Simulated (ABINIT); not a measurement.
Ca2H6Os (Fm-3m), treated twice.

Symmetry: Fm-3m, No. 225, cubic system. The conventional cell has a = 7.230 Å, b = 7.230 Å, c = 7.230 Å, α = 90.00°, β = 90.00°, γ = 90.00°. Nearest to Ca lie 12 H at 2.56 Å. Nearest to H lie 1 Os at 1.71 Å and 4 H at 2.42 Å and 4 Ca at 2.56 Å. Os has 6 H at 1.71 Å nearest. Farther neighbours are not listed.

```xyz
9
Lattice="0.0000 3.6148 3.6148 3.6148 0.0000 3.6148 3.6148 3.6148 0.0000" Properties=species:S:1:pos:R:3 pbc="T T T"
Ca    1.8074    1.8074    1.8074
Ca    5.4222    5.4222    5.4222
H     1.7147    3.6148    3.6148
H     5.5149    3.6148    3.6148
H     3.6148    1.7147    3.6148
H     3.6148    5.5149    3.6148
H     3.6148    3.6148    1.7147
H     3.6148    3.6148    5.5149
Os    0.0000    0.0000    0.0000
```

The cell and positions are those that the Materials Project relaxed with its own functionals (PBE, PBE+U or r2SCAN), kept fixed. Spin-orbit coupling is left out unless a run names it.

The first (ABINIT, G0W0 on PBEsol, norm-conserving files, 2×2×2 mesh, 83 bands, screening to 106.1 eV, Godby-Needs plasmon pole) moved the gap on the mesh from 2.60 eV to 3.84 eV.

Question: What gap does the second give (ABINIT, evGW on PBEsol, norm-conserving files, 2×2×2 mesh, 83 bands, screening to 106.1 eV, Godby-Needs plasmon pole, carried to self-consistency)?

4.23 eV, that is +0.40 eV from the first. Updating W too weakens the screening and widens the gap further.

The 2×2×2 mesh is coarse for this cell, which bears on the long-range parts of exchange and screening.

In the updated screening the q = 0 part is built from Kohn-Sham bands under a rigid shift, the other q from the quasiparticle levels.

Wall times in the study that this comes from, which may hold more runs than are used here (ABINIT, PBEsol, Ca2H6Os, 9 atoms, cutoff 33 Ha), all on 4 MPI ranks of Arm Neoverse V2, shared host:

| run | k-mesh | bands | screening cutoff | frequencies | runs | wall time |
| --- | --- | --- | --- | --- | --- | --- |
| SCF | 6×6×6 | – | – | – | 1 | 32 s |
| states at fixed density | 2×2×2 | 91 | – | – | 1 | 14 s |
| screening | 2×2×2 | 83 | 3.9 Ha | plasmon pole | 1 | 8.7 s |
| G0W0 self-energy | 2×2×2 | 83 | 3.9 Ha | plasmon pole | 1 | 4.9 s |
| screening, one cycle | 2×2×2 | 83 | 3.9 Ha | plasmon pole | 5 | 4.1 to 7.2 s each |
| evGW self-energy, one cycle | 2×2×2 | 83 | 3.9 Ha | plasmon pole | 3 | 16 s each |

Each time is that of one step. Some steps read the files of earlier runs, which need not all be listed here.

[Paths, hosts, dates, memory and timing lines, banners, echoed tables and standing remarks are left out of the program output.]

[Logs are printed without paths, hosts, clocks, repeated set-up lines and the standing remarks that a program may print on its own settings, such as how far it seeks lower states.]

[Runs of the session that timed out or met a known fault of the program may be left out.]

[Hosts, paths, dates, database ids (printed as entryN), source tags and the programs' standing remarks are cut or masked in the printed files.]

[G0W0 gaps are taken among the corrected bands and points alone; a level outside them can change the order at an edge.]

[Where the unnamed code stands beside ABINIT at settings called matched, ABINIT's density can come from a denser mesh and the files from another edition; pairs whose starting gaps differed by over 0.03 eV were left out, so agreement reads better than it is.]
